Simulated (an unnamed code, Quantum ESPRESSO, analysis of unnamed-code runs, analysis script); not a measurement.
## Be3N2 (P6_3/mmc):H_i, transition levels from a 120-atom cell (Quantum ESPRESSO)

At which Fermi levels does H_i in Be3N2 (P6_3/mmc) change its charge? Model: a cell of 120 host atoms with 1 H put in.

Calculated with Quantum ESPRESSO 7.5; Quantum ESPRESSO plane-wave DFT, PBEsol, GBRV 1.5 PBEsol potentials.

## (1) The starting structure

The cell holds 121 atoms: 72 Be, 48 N and 1 H. Cell: a = 9.834 Å, b = 9.834 Å, c = 9.713 Å, α = 90.0°, β = 90.0°, γ = 120.0°. It derives from Be3N2 (space group P6_3/mmc). Nearest the centre at fractional (0.500, 0.771, 0.750): H121 at 0.00 Å, N118 at 1.03 Å, Be107 at 1.43 Å, Be48 at 1.43 Å, Be97 at 1.96 Å, Be94 at 1.96 Å, N60 at 2.01 Å, N89 at 2.01 Å.

The host's dielectric constants go in as inputs: (4.54, 4.54, 5.47) along x, y and z for the electrons alone, (11.73, 11.73, 35.52) along x, y and z with the ions, from a response run on this crystal (DFPT, PBEsol, ph.x of Quantum ESPRESSO) at that run's own cell.

The cell's shortest repeat is 9.7 Å.

## (2) Quantum ESPRESSO: the charge states

Each charge needs its own total energy at its own relaxed structure. Quantum ESPRESSO starts from the structures that the unnamed code relaxed in the same cell. A uniform background keeps charged cells neutral.

Method: Quantum ESPRESSO plane-wave DFT, PBEsol, GBRV 1.5 PBEsol potentials. One state in full; the table below says how the others differ.

Input file pw.in:

```
&CONTROL
  calculation = 'relax'
  prefix = 'pwscf'
  outdir = './tmp'
  pseudo_dir = './pseudo'
  tprnfor = .true.
  disk_io = 'low'
  nstep = 70
  forc_conv_thr = 0.00078
  etot_conv_thr = 0.0001
/
&SYSTEM
  ibrav = 0
  nat = 121
  ntyp = 3
  ecutwfc = 40
  ecutrho = 324
  nbnd = 269
  occupations = 'fixed'
  tot_charge = -1
  nosym = .true.
/
&ELECTRONS
  conv_thr = 1d-07
  electron_maxstep = 100
  mixing_beta = 0.5
/
&IONS
  ion_dynamics = 'bfgs'
/
ATOMIC_SPECIES
Be     9.0122 be_pbesol_v1.4.uspp.F.UPF
N     14.0070 n_pbesol_v1.2.uspp.F.UPF
H      1.0080 h_pbesol_v1.4.uspp.F.UPF
CELL_PARAMETERS angstrom
   8.5162338972    4.9168499798    0.0000000000
  -8.5162338972    4.9168499798    0.0000000000
   0.0000000000    0.0000000000    9.7126053568
ATOMIC_POSITIONS crystal
Be    -0.0000008488    0.3330342372    0.0770946117
Be     0.1667458863    0.1661797282    0.0772491393
[... 36 atom lines left out ...]
Be     0.3643992780    0.8330236217    0.9116179372
[... 8 atom lines left out ...]
Be     0.3328859347    0.6658043961    0.7237669965
[... 11 atom lines left out ...]
N      0.3303812285    0.8329285402    0.7424708597
[... 7 atom lines left out ...]
Be     0.6363631666   -0.0306520549    0.9115942325
[... 7 atom lines left out ...]
Be     0.5000464708    0.0001176185    0.7236845832
[... 12 atom lines left out ...]
N      0.6697150251    0.0026438460    0.7423091626
[... 4 atom lines left out ...]
Be     0.4999562855    0.6588206828    0.5741201115
[... 2 atom lines left out ...]
Be     0.5000437035    0.6970393199    0.9116613132
[... 8 atom lines left out ...]
Be     0.4999655352    0.5000019079    0.7649954964
Be     0.6671523470    0.8329655243    0.7236819412
[... 10 atom lines left out ...]
N      0.5000014162    0.6632736432    0.7424156741
[... 2 atom lines left out ...]
H      0.5003143264    0.8330975279    0.8683917136
K_POINTS crystal
1
0.25 0.25 0.25 1.0
```

Input file pp_potential.in:

```
&INPUTPP
  prefix = 'pwscf'
  outdir = './tmp'
  filplot = 'potential.dat'
  plot_num = 11
/
&PLOT
  nfile = 1
  filepp(1) = 'potential.dat'
  iflag = 3
  output_format = 6
  fileout = 'potential.cube'
/
```

Started as:

```bash
> OMP_NUM_THREADS=1 mpirun -n 4 pw.x -in pw.in > pw.out
> OMP_NUM_THREADS=1 mpirun -n 4 pp.x -in pp_potential.in > pp_potential.out
```

Log:

```text
[shortened: banners, details of potentials and solvers, and blank lines are left out]
     one sub-group per band group will be used
     scalapack distributed-memory algorithm (size of sub-group:  2*  2 procs)
     bravais-lattice index     =            0
     lattice parameter (alat)  =      18.5830  a.u.
     unit-cell volume          =    5489.0461 (a.u.)^3
     number of atoms/cell      =          121
     number of atomic types    =            3
     number of electrons       =       530.00
     number of Kohn-Sham states=          269
     kinetic-energy cutoff     =      40.0000  Ry
     charge density cutoff     =     324.0000  Ry
     scf convergence threshold =      1.0E-07
     mixing beta               =       0.5000
     number of iterations used =            8  plain     mixing
     energy convergence thresh.=      1.0E-04
     force convergence thresh. =      7.8E-04
     Exchange-correlation= SLA  PW   PSX  PSC
                           (   1   4  10   8   0   0   0)
     nstep                     =           70
     crystal axes: (cart. coord. in units of alat)
               a(1) = (   0.866025   0.500000   0.000000 )
               a(2) = (  -0.866025   0.500000   0.000000 )
               a(3) = (   0.000000   0.000000   0.987686 )
     PseudoPot. # 1 for Be read from file:
     be_pbesol_v1.4.uspp.F.UPF
     Pseudo is Ultrasoft, Zval =  4.0
[...]
PseudoPot. # 2 for N  read from file:
     n_pbesol_v1.2.uspp.F.UPF
     Pseudo is Ultrasoft + core correction, Zval =  5.0
     PseudoPot. # 3 for H  read from file:
     h_pbesol_v1.4.uspp.F.UPF
     Pseudo is Ultrasoft, Zval =  1.0
     atomic species   valence    mass     pseudopotential
[...]
k = 0.0000 0.5000 0.2531 ( 23448 PWs)   bands (ev):
   -89.3149 -89.2635 -89.2631 -89.2621 -89.2620 -89.2616 -89.2613 -89.2488
[...]
highest occupied, lowest unoccupied level (ev):     8.7537   12.6821
!    total energy              =   -2997.68001662 Ry
     estimated scf accuracy    <          8.0E-09 Ry
[...]
convergence has been achieved in  11 iterations
     Forces acting on atoms (cartesian axes, Ry/au):
     atom    1 type  1   force =     0.00001487    0.00024911   -0.00030159
[...]
Total force =     0.004275     Total SCF correction =     0.000220
[...]
number of scf cycles    =   1
     number of bfgs steps    =   0
     energy             new  =   -2997.6800166239 Ry
     new trust radius        =       0.0015059053 bohr
[...]
ATOMIC_POSITIONS (crystal)
Be               0.0000130187        0.3330471804        0.0770781799
[...]
Self-consistent Calculation
[...]
k = 0.0000 0.5000 0.2531 ( 23448 PWs)   bands (ev):
   -89.3116 -89.2627 -89.2625 -89.2615 -89.2614 -89.2611 -89.2610 -89.2491
[...]
highest occupied, lowest unoccupied level (ev):     8.7699   12.6825
!    total energy              =   -2997.68003869 Ry
[...]
convergence has been achieved in   6 iterations
     Forces acting on atoms (cartesian axes, Ry/au):
     atom    1 type  1   force =     0.00001131    0.00009508    0.00005474
[...]
Total force =     0.001681     Total SCF correction =     0.000042
[...]
bfgs converged in   3 scf cycles and   2 bfgs steps
[...]
End of BFGS Geometry Optimization
     Final energy             =   -2997.6800386904 Ry
[...]
ATOMIC_POSITIONS (crystal)
Be               0.0000381175        0.3330698441        0.0770619214
[...]
JOB DONE.
```

Wall time 3.8 min (4 MPI ranks of Intel Xeon Platinum 8488C (Sapphire Rapids), shared host); peak memory 2.6 GiB; 15 min of CPU time.

The runs, on 4 MPI ranks of Intel Xeon Platinum 8488C (Sapphire Rapids), shared host:

```
charge  moment held (μB)                k-points   occupations    outcome  force calls  largest force component (eV/Å)     time
    −1           no spin  one point at (¼, ¼, ¼)         fixed  converged            3                           0.011  3.8 min
    +1           no spin  one point at (¼, ¼, ¼)  0.01 eV wide  converged            7                           0.013  8.7 min
     0                 1  one point at (¼, ¼, ¼)         fixed  converged            1                           0.016  4.4 min
```

## (3) Corrections and levels

A charged cell interacts with its periodic copies and the background. The energy of a point charge, screened by the host's static dielectric constant, removes the leading part. The potential at far atoms (Gaussian weight of 0.7 Å), less the host's and less the model's, gives a shift, which enters times the charge.

The host is the defect-free supercell at the same k-points; band edges come from the unit cell, dense mesh. Chemical potentials: Be (hcp), H (H2 molecule) and N (N2 molecule), in the same program.

Quantum ESPRESSO, by state, in eV:

```
charge  moment (μB)  energy over the host, electrons at the valence top  point-charge term  shift at far sites  its spread  correction
    −1            0                                             -11.258              0.119               0.031       0.053       0.088
    +1            0                                             -15.918              0.119               0.028       0.071       0.147
     0            1                                             -12.408              0.000               0.024       0.029       0.000
```

Potentials at atomic sites for charge −1, some of the atoms:

```
 atom  distance from the model charge, at the starting site (Å)  potential less the host's (eV)  point-charge model (eV)
 N118                                                     1.065                           0.058                    0.425
 Be39                                                     2.330                           0.273                    0.132
  N51                                                     2.962                          -0.126                    0.119
  N79                                                     3.438                          -0.126                    0.037
  N30                                                     3.772                           0.037                   -0.038
 Be95                                                     4.109                           0.086                   -0.040
 Be32                                                     4.306                           0.071                   -0.011
  N28                                                     4.494                           0.035                   -0.055
 Be12                                                     4.660                          -0.016                   -0.032
 N115                                                     4.861                           0.053                    0.102
Be104                                                     4.925                          -0.001                    0.062
  N57                                                     5.386                           0.041                    0.011
  Be1                                                     5.626                           0.024                   -0.059
 Be44                                                     5.995                          -0.019                   -0.043
 Be13                                                     6.430                          -0.032                   -0.059
```

Levels between the charges obtained, the lowest state of each, in eV from the valence top:

```
 level  corrected  uncorrected
(+1/0)      3.363        3.510
(0/−1)      1.238        1.150
```

Limit set by the element alone; other compounds of these elements are not counted. Chemical potentials from the elements' reference states: Be 0.00 eV, N -2.88 eV, H 0.00 eV. Formation energy by charge state (Be-rich; gap 3.24 eV):

```
charge  at valence top (eV)  at conduction bottom (eV)  correction included (eV)
    +1                -0.18                       3.06                      0.15
     0                 3.18                       3.18                      0.00
    −1                 4.42                       1.18                      0.09
```

Fermi level (eV), lowest formation energy (eV) and a bar from the least value:
```
     0.00      -0.18 
     0.29       0.11 ####
     0.59       0.41 ########
     0.88       0.70 ############
     1.18       1.00 ################
     1.47       1.29 ####################
     1.77       1.59 ########################
     2.06       1.88 ############################
     2.36       2.06 ##############################
     2.65       1.77 ##########################
     2.95       1.47 ######################
     3.24       1.18 ##################
```

Limit set by the element alone; other compounds of these elements are not counted. Chemical potentials from the elements' reference states: N 0.00 eV, Be -1.92 eV, H 0.00 eV. Formation energy by charge state (N-rich; gap 3.24 eV):

```
charge  at valence top (eV)  at conduction bottom (eV)  correction included (eV)
    +1                -0.18                       3.06                      0.15
     0                 3.18                       3.18                      0.00
    −1                 4.42                       1.18                      0.09
```

Fermi level (eV), lowest formation energy (eV) and a bar from the least value:
```
     0.00      -0.18 
     0.29       0.11 ####
     0.59       0.41 ########
     0.88       0.70 ############
     1.18       1.00 ################
     1.47       1.29 ####################
     1.77       1.59 ########################
     2.06       1.88 ############################
     2.36       2.06 ##############################
     2.65       1.77 ##########################
     2.95       1.47 ######################
     3.24       1.18 ##################
```

## (4) What came out

```
gap of the host                                                                                            : 3.24 eV
level (plus 1/minus 1)                                                                                     : 2.30 eV above the valence top
formation energy at charge plus 1, Fermi level at the valence top, the exchanged atoms from their elements : -0.18 eV
```

In words: With Quantum ESPRESSO, H_i has (+1/−1) at 2.30 eV above the valence top, in a gap of 3.24 eV (charges −1 to +1 were run). The largest correction, 0.147 eV at charge +1, is 0.119 eV from the point charge and 0.028 eV from the shift. Of the steps between neighbouring charges, (+1/0) (3.36 eV) lies outside the gap. Where such a step puts a carrier into a host band, it costs more at these k-points than at the band edge (no band-filling term is applied), and its value means little; where the carrier stays bound, the too small gap or a large relaxation puts the step outside. The step into charge 0 lies higher than the step out of it, so by these energies that charge is never the lowest (negative-U order). The largest move off an ideal site is 1.0 Å at charge +1 and 1.3 Å at −1; each charge was relaxed from one start, so a lower structure may have been missed. The added atom ends up to 1.3 Å from its starting site, where the model charge stands; other sites weren't tried, so a charge may sit in a place that isn't its lowest. Under Be-rich conditions the lowest formation energy of the charges run is negative for Fermi levels from 0.00 to 0.18 eV. Under N-rich conditions the lowest formation energy of the charges run is negative for Fermi levels from 0.00 to 0.18 eV. The foreign element is taken from its own standard phase; compounds that it forms with the host's elements would lower its chemical potential, for oxides and fluorides by several eV, and raise these energies as much, so the negative values may come from the reference alone. The elemental reference is the H2 molecule, taken at 0 K, with no correction of the binding and no zero-point energy. What this leaves open: one k-point off the zone centre stands for the whole zone; the host was not tested for a distortion of lower energy; PBEsol makes the gap too small and tends to spread out bound carriers.

[Logs are printed without paths, hosts, clocks, repeated set-up lines and the standing remarks that a program may print on its own settings, such as how far it seeks lower states.]

[Hosts, paths, dates, database ids (printed as entryN), source tags and the programs' standing remarks are cut or masked in the printed files.]

[Where a table of states has a column of steps, it counts the stored structures, which are thinned; the runs took as many ionic steps or more.]

[For some hosts the program warned that the k-mesh of the response run may be too coarse for force constants and the static dielectric constant; such warnings are not shown here.]
